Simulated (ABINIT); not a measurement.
# BP (P6_3mc): G0W0 in ABINIT against the bands in the self-energy

How does the gap of BP (P6_3mc) converge in the bands in the self-energy?

Main program and level: ABINIT 10.8.3; LDA and many-body steps on it, plane waves.

### 1. Starting point

Symmetry: P6_3mc, No. 186, hexagonal system. The conventional cell has a = 3.188 Å, b = 3.188 Å, c = 5.290 Å, α = 90.00°, β = 90.00°, γ = 120.00°. B has 4 P at 1.96 to 1.98 Å nearest. Nearest to P lie 4 B at 1.96 to 1.98 Å. Farther neighbours are not listed.

The cell and positions are those that the Materials Project relaxed with its own functionals (PBE, PBE+U or r2SCAN), kept fixed. This is not the form that BP usually takes at ambient conditions.

### 2. Screening, 3×3×2 mesh, 113 bands, screening to 176.9 eV

This step: ABINIT 10.8.3; RPA screening on LDA, plane waves, norm-conserving pseudopotentials.

The RPA dielectric matrix is built and inverted for each q.

run.abi reads:

```
acell 3*1.0 Angstrom
rprim 
  3.188315636131 0.000000000018 0.000000000000
  -1.594157818081 2.761162336164 0.000000000000
  0.000000000000 0.000000000000 5.290073530000
ntypat 2
znucl 5 15
natom 4
typat 1 1 2 2
xred 
  0.666666666667 0.333333333333 0.500407340000
  0.333333333333 0.666666666667 0.000407340000
  0.666666666667 0.333333333333 0.874592660000
  0.333333333333 0.666666666667 0.374592660000
pp_dirpath "pseudos"
pseudos "B.upf, P.upf"
ecut 34
ngkpt 3 3 2
nshiftk 1
shiftk 0 0 0
kptopt 1
chksymbreak 0
istwfk *1
occopt 1
irdwfk 1
optdriver 3
nband 113
ecuteps 6.5
inclvkb 2
awtr 1
symchi 1
indata_prefix "in"
outdata_prefix "out"
tmpdata_prefix "tmp"
```

Command:

```
$ OMP_NUM_THREADS=1 mpirun -n 4 abinit run.abi > log
```

What it wrote:

```text
.Version 10.8.3 of ABINIT. v10.8.2 released Aug 2026.

 Symmetries : space group P6_3 m c (#186); Bravais hP (primitive hexag.)
[... echo of the input left out ...]
== DATASET  1 ==================================================================
-   mpi_nproc: 4, omp_nthreads: 1 (-1 if OMP is not activated)

--- !DatasetInfo
iteration_state: {dtset: 1, }
dimensions: {natom: 4, nkpt: 6, mband: 113, nsppol: 1, nspinor: 1, nspden: 1, mpw: 2994, }
cutoff_energies: {ecut:  34.0, pawecutdg:  -1.0, }
electrons: {nelect:   1.60000000E+01, charge:   0.00000000E+00, occopt:   1.00000000E+00, tsmear:   1.00000000E-02, }

 SCREENING: Calculation of the susceptibility and dielectric matrices

 Based on a program developped by R.W. Godby, V. Olevano, G. Onida, and L. Reining.
 Incorporated in ABINIT by V. Olevano, G.-M. Rignanese, and M. Torrent.
.Using double precision arithmetic ; gwpc =  8

[... cell and pseudopotentials left out ...]
--------------------------------------------------------------------------------

 ==== K-mesh for the wavefunctions ====
 Number of points in the irreducible wedge :     6
[... list of points left out ...]
 Together with 12 symmetry operations and time-reversal symmetry
 yields    18 points in the full Brillouin Zone.

 ==== Q-mesh for the screening function ====
 Number of points in the irreducible wedge :     6
[... list of points left out ...]
 Together with 12 symmetry operations and time-reversal symmetry
 yields    18 points in the full Brillouin Zone.

 setmesh: FFT mesh size selected  =    20x   20x   40
          total number of points  =        16000

 vcoul_init : cutoff-mode = AUXILIARY_FUNCTION
 q-points for optical limit:   1
     1)      0.000010    0.000020    0.000030

- screening: taking advantage of time-reversal symmetry
- Maximum band index for partially occupied states nbvw = 8
- Remaining bands to be divided among processors   nbcw = 105
- Number of bands treated by each node ~26

 Number of electrons calculated from density =   16.0000; Expected =   16.0000
 average of density, n =  0.050911
 r_s =    1.6738
 omega_plasma =   21.7651 [eV]

 calculating chi0 at frequencies [eV] :
  1    0.000000E+00    0.000000E+00
  2    0.000000E+00    2.176506E+01

--------------------------------------------------------------------------------
  q-point number  1        q = ( 0.000000, 0.000000, 0.000000) [r.l.u.]
--------------------------------------------------------------------------------
[... chi0 elements left out ...]
 For q-point:  0.000010 0.000020 0.000030
  dielectric constant =  12.9382
  dielectric constant without local fields =  14.2889

  Average fulfillment of the sum rule on Im[epsilon] for q-point    1 :     85.11  [%]
[... wings left out ...]
  q-point number  2        q = ( 0.333333, 0.000000, 0.000000) [r.l.u.]
--------------------------------------------------------------------------------
[... chi0 elements left out ...]
  Average fulfillment of the sum rule on Im[epsilon] for q-point    2 :     87.77  [%]

 [... 4 further q-points ...]
```

Wall time 7.4 s (4 MPI ranks of Arm Neoverse V2, shared host); peak memory 0.51 GiB; 29 s of CPU time.

This step gave:

```yaml
eps_infinity_with_local_fields_on_this_mesh_along_the_program_s_q_direction: 12.94
the_same_without_local_fields: 14.29
plasma_frequency: 21.77 eV
plane_waves_in_the_screening_matrix: 245
```

Local fields lower ε∞ by 9 %. On a Γ-centred mesh this coarse the value itself is usually too large, while a short band sum pulls it down.

### 3. 16 bands

This step: G0W0 on LDA, plane waves, norm-conserving pseudopotentials.

run.abi: that of step 2 with these lines changed.

```diff
@@ -25,8 +25,17 @@
 irdwfk 1
-optdriver 3
-nband 113
+optdriver 4
+nband 16
+gwcalctyp 0
+ecutsigx 34
+symsigma 1
+nkptgw 2
+kptgw 
+  0.0000000000 0.0000000000 0.0000000000
+  0.3333333333 0.3333333333 0.0000000000
+bdgw 
+  7 10
+  6 11
 ecuteps 6.5
-inclvkb 2
-awtr 1
-symchi 1
+irdscr 1
+ppmodel 1
 indata_prefix "in"
```

What it wrote:

```text
.Version 10.8.3 of ABINIT. v10.8.2 released Aug 2026.

 Symmetries : space group P6_3 m c (#186); Bravais hP (primitive hexag.)
[... echo of the input left out ...]
== DATASET  1 ==================================================================
-   mpi_nproc: 4, omp_nthreads: 1 (-1 if OMP is not activated)

--- !DatasetInfo
iteration_state: {dtset: 1, }
dimensions: {natom: 4, nkpt: 6, mband: 16, nsppol: 1, nspinor: 1, nspden: 1, mpw: 2994, }
cutoff_energies: {ecut:  34.0, pawecutdg:  -1.0, }
electrons: {nelect:   1.60000000E+01, charge:   0.00000000E+00, occopt:   1.00000000E+00, tsmear:   1.00000000E-02, }

 SIGMA: Calculation of the GW corrections

 Based on a program developped by R.W. Godby, V. Olevano, G. Onida, and L. Reining.
 Incorporated in ABINIT by V. Olevano, G.-M. Rignanese, and M. Torrent.
.Using double precision arithmetic ; gwpc =  8

[... cell and pseudopotentials left out ...]
--------------------------------------------------------------------------------

 ==== K-mesh for the wavefunctions ====
 Number of points in the irreducible wedge :     6
[... list of points left out ...]
 Together with 12 symmetry operations and time-reversal symmetry
 yields    18 points in the full Brillouin Zone.

 ==== Q-mesh for screening function ====
 Number of points in the irreducible wedge :     6
[... list of points left out ...]
 Together with 12 symmetry operations and time-reversal symmetry
 yields    18 points in the full Brillouin Zone.

 vcoul_init : cutoff-mode = AUXILIARY_FUNCTION
 q-points for optical limit:   1
     1)      0.000010    0.000020    0.000030
 setmesh: FFT mesh size selected  =    27x   27x   54
          total number of points  =        39366

 Number of electrons calculated from density =   16.0000; Expected =   16.0000
 average of density, n =  0.050911
 r_s =    1.6738
 omega_plasma =   21.7651 [eV]

 === KS Band Gaps ===
  >>>> For spin  1
   Minimum direct gap =   2.7295 [eV], located at k-point      :   0.0000  0.0000  0.0000
   Fundamental gap    =   0.9250 [eV], Top of valence bands at :   0.0000  0.0000  0.0000
                                       Bottom of conduction at :   0.3333  0.3333  0.0000
 SIGMA fundamental parameters:
 PLASMON POLE MODEL  1
 number of plane-waves for SigmaX                 2973
 number of plane-waves for SigmaC and W            245
 number of plane-waves for wavefunctions          2973
 number of bands                                    16
 number of independent spin polarizations            1
 number of spinorial components                      1
 number of k-points in IBZ                           6
 number of q-points in IBZ                           6
 number of symmetry operations                      12
 number of k-points in BZ                           18
 number of q-points in BZ                           18
 number of frequencies for dSigma/dE                 9
 frequency step for dSigma/dE [eV]                0.25
 number of omega for Sigma on real axis              0
 max omega for Sigma on real axis  [eV]           0.00
 zcut for avoiding poles [eV]                     0.10

 EPSILON^-1 parameters (SCR file):
 dimension of the eps^-1 matrix on file            245
 dimension of the eps^-1 matrix used               245
 number of plane-waves for wavefunctions          2973
 number of bands                                   113
 number of q-points in IBZ                           6
 number of frequencies                               2
 number of real frequencies                          1
 number of imag frequencies                          1

 matrix elements of self-energy operator (all in [eV])

 Perturbative Calculation

--- !SelfEnergy_ee
iteration_state: {dtset: 1, }
kpoint     : [   0.000,    0.000,    0.000, ]
spin       : 1
KS_gap     :    2.730
QP_gap     :    3.592
Delta_QP_KS:    0.862
data: !SigmaeeData |
     Band     E0 <VxcDFT>   SigX SigC(E0)      Z dSigC/dE  Sig(E)    E-E0       E
        7   7.603 -13.385 -15.355   3.548   0.821  -0.217 -12.088   1.296   8.899
        8   7.603 -13.385 -15.355   3.548   0.821  -0.217 -12.088   1.296   8.899
        9  10.332 -11.841  -6.800  -2.425   0.825  -0.211  -9.682   2.159  12.491
       10  10.332 -11.841  -6.800  -2.425   0.825  -0.211  -9.682   2.159  12.491

--- !SelfEnergy_ee
iteration_state: {dtset: 1, }
kpoint     : [   0.333,    0.333,    0.000, ]
spin       : 1
KS_gap     :    5.738
QP_gap     :    6.866
Delta_QP_KS:    1.127
data: !SigmaeeData |
     Band     E0 <VxcDFT>   SigX SigC(E0)      Z dSigC/dE  Sig(E)    E-E0       E
        6   2.580 -12.132 -15.354   3.960   0.791  -0.264 -11.548   0.584   3.164
        7   2.580 -12.132 -15.354   3.960   0.791  -0.264 -11.548   0.584   3.164
        8   2.790 -12.129 -15.324   3.941   0.806  -0.241 -11.528   0.601   3.391
        9   8.528 -10.277  -5.701  -2.514   0.838  -0.193  -8.549   1.729  10.256
       10  14.875 -12.471  -5.829  -3.402   0.810  -0.234  -9.847   2.624  17.500
       11  14.875 -12.471  -5.829  -3.402   0.810  -0.234  -9.847   2.624  17.500

== END DATASET(S) ==============================================================
================================================================================

 -outvars: echo values of variables after computation  --------
           etotal      0.0000000000E+00
            nband          16
             nkpt           6
          spgroup         186
 [... the other variables as echoed above ...]

 Calculation completed.
```

It took 2.9 s on 4 MPI ranks; peak memory 0.11 GiB; 11 s of CPU time.

This step gave:

- G0W0 gap on the points computed: 1.357 eV
- starting gap on the mesh: 0.9250 eV
- k of the valence top: 0, 0, 0
- k of the conduction bottom: 0.3333, 0.3333, 0
- Z at the valence top: 0.821
- Z at the conduction bottom: 0.838
- least direct G0W0 gap on the computed points: 3.592 eV

### 4. 17 bands

run.abi: that of step 3 with these lines changed.

```diff
@@ -26,3 +26,3 @@
 optdriver 4
-nband 16
+nband 17
 gwcalctyp 0
```

What it wrote:

```text
.Version 10.8.3 of ABINIT. v10.8.2 released Aug 2026.

 Symmetries : space group P6_3 m c (#186); Bravais hP (primitive hexag.)
[... echo of the input left out ...]
== DATASET  1 ==================================================================
-   mpi_nproc: 4, omp_nthreads: 1 (-1 if OMP is not activated)

--- !DatasetInfo
iteration_state: {dtset: 1, }
dimensions: {natom: 4, nkpt: 6, mband: 17, nsppol: 1, nspinor: 1, nspden: 1, mpw: 2994, }
cutoff_energies: {ecut:  34.0, pawecutdg:  -1.0, }
electrons: {nelect:   1.60000000E+01, charge:   0.00000000E+00, occopt:   1.00000000E+00, tsmear:   1.00000000E-02, }

 SIGMA: Calculation of the GW corrections

 Based on a program developped by R.W. Godby, V. Olevano, G. Onida, and L. Reining.
 Incorporated in ABINIT by V. Olevano, G.-M. Rignanese, and M. Torrent.
.Using double precision arithmetic ; gwpc =  8

[... cell and pseudopotentials left out ...]
--------------------------------------------------------------------------------

 ==== K-mesh for the wavefunctions ====
 Number of points in the irreducible wedge :     6
[... list of points left out ...]
 Together with 12 symmetry operations and time-reversal symmetry
 yields    18 points in the full Brillouin Zone.

 ==== Q-mesh for screening function ====
 Number of points in the irreducible wedge :     6
[... list of points left out ...]
 Together with 12 symmetry operations and time-reversal symmetry
 yields    18 points in the full Brillouin Zone.

 vcoul_init : cutoff-mode = AUXILIARY_FUNCTION
 q-points for optical limit:   1
     1)      0.000010    0.000020    0.000030
 setmesh: FFT mesh size selected  =    27x   27x   54
          total number of points  =        39366

 Number of electrons calculated from density =   16.0000; Expected =   16.0000
[...]
number of omega for Sigma on real axis              0
 max omega for Sigma on real axis  [eV]           0.00
 zcut for avoiding poles [eV]                     0.10

 EPSILON^-1 parameters (SCR file):
 dimension of the eps^-1 matrix on file            245
 dimension of the eps^-1 matrix used               245
 number of plane-waves for wavefunctions          2973
 number of bands                                   113
 number of q-points in IBZ                           6
 number of frequencies                               2
 number of real frequencies                          1
 number of imag frequencies                          1

 matrix elements of self-energy operator (all in [eV])

 Perturbative Calculation

--- !SelfEnergy_ee
iteration_state: {dtset: 1, }
kpoint     : [   0.000,    0.000,    0.000, ]
spin       : 1
KS_gap     :    2.730
QP_gap     :    3.558
Delta_QP_KS:    0.828
data: !SigmaeeData |
     Band     E0 <VxcDFT>   SigX SigC(E0)      Z dSigC/dE  Sig(E)    E-E0       E
        7   7.603 -13.385 -15.355   3.393   0.818  -0.222 -12.220   1.164   8.767
        8   7.603 -13.385 -15.355   3.393   0.818  -0.222 -12.220   1.164   8.767
        9  10.332 -11.841  -6.800  -2.614   0.821  -0.218  -9.848   1.993  12.325
[...]
--- !SelfEnergy_ee
iteration_state: {dtset: 1, }
kpoint     : [   0.333,    0.333,    0.000, ]
spin       : 1
KS_gap     :    5.738
QP_gap     :    6.871
Delta_QP_KS:    1.132
data: !SigmaeeData |
     Band     E0 <VxcDFT>   SigX SigC(E0)      Z dSigC/dE  Sig(E)    E-E0       E
[...]
10  14.875 -12.471  -5.829  -3.529   0.807  -0.239  -9.958   2.513  17.388
       11  14.875 -12.471  -5.829  -3.529   0.807  -0.239  -9.958   2.513  17.388

== END DATASET(S) ==============================================================
================================================================================

 -outvars: echo values of variables after computation  --------
           etotal      0.0000000000E+00
            nband          17
             nkpt           6
          spgroup         186
 [... the other variables as echoed above ...]

 Calculation completed.
```

It took 3 s on 4 MPI ranks; peak memory 0.11 GiB.

Numbers from this step:

```
G0W0 gap on the points computed              : 1.407 eV
starting gap on the mesh                     : 0.9250 eV
k of the valence top                         : 0, 0, 0
k of the conduction bottom                   : 0.3333, 0.3333, 0
Z at the valence top                         : 0.818
Z at the conduction bottom                   : 0.836
least direct G0W0 gap on the computed points : 3.558 eV
```

(Part 1 of 2 ends here.)

[Paths, hosts, dates, memory and timing lines, banners, echoed tables and standing remarks are left out of the program output.]

[Logs are printed without paths, hosts, clocks, repeated set-up lines and the standing remarks that a program may print on its own settings, such as how far it seeks lower states.]

[Runs of the session that timed out or met a known fault of the program may be left out.]

[Hosts, paths, dates, database ids (printed as entryN), source tags and the programs' standing remarks are cut or masked in the printed files.]

[G0W0 gaps are taken among the corrected bands and points alone; a level outside them can change the order at an edge.]

[Where the unnamed code stands beside ABINIT at settings called matched, ABINIT's density can come from a denser mesh and the files from another edition; pairs whose starting gaps differed by over 0.03 eV were left out, so agreement reads better than it is.]
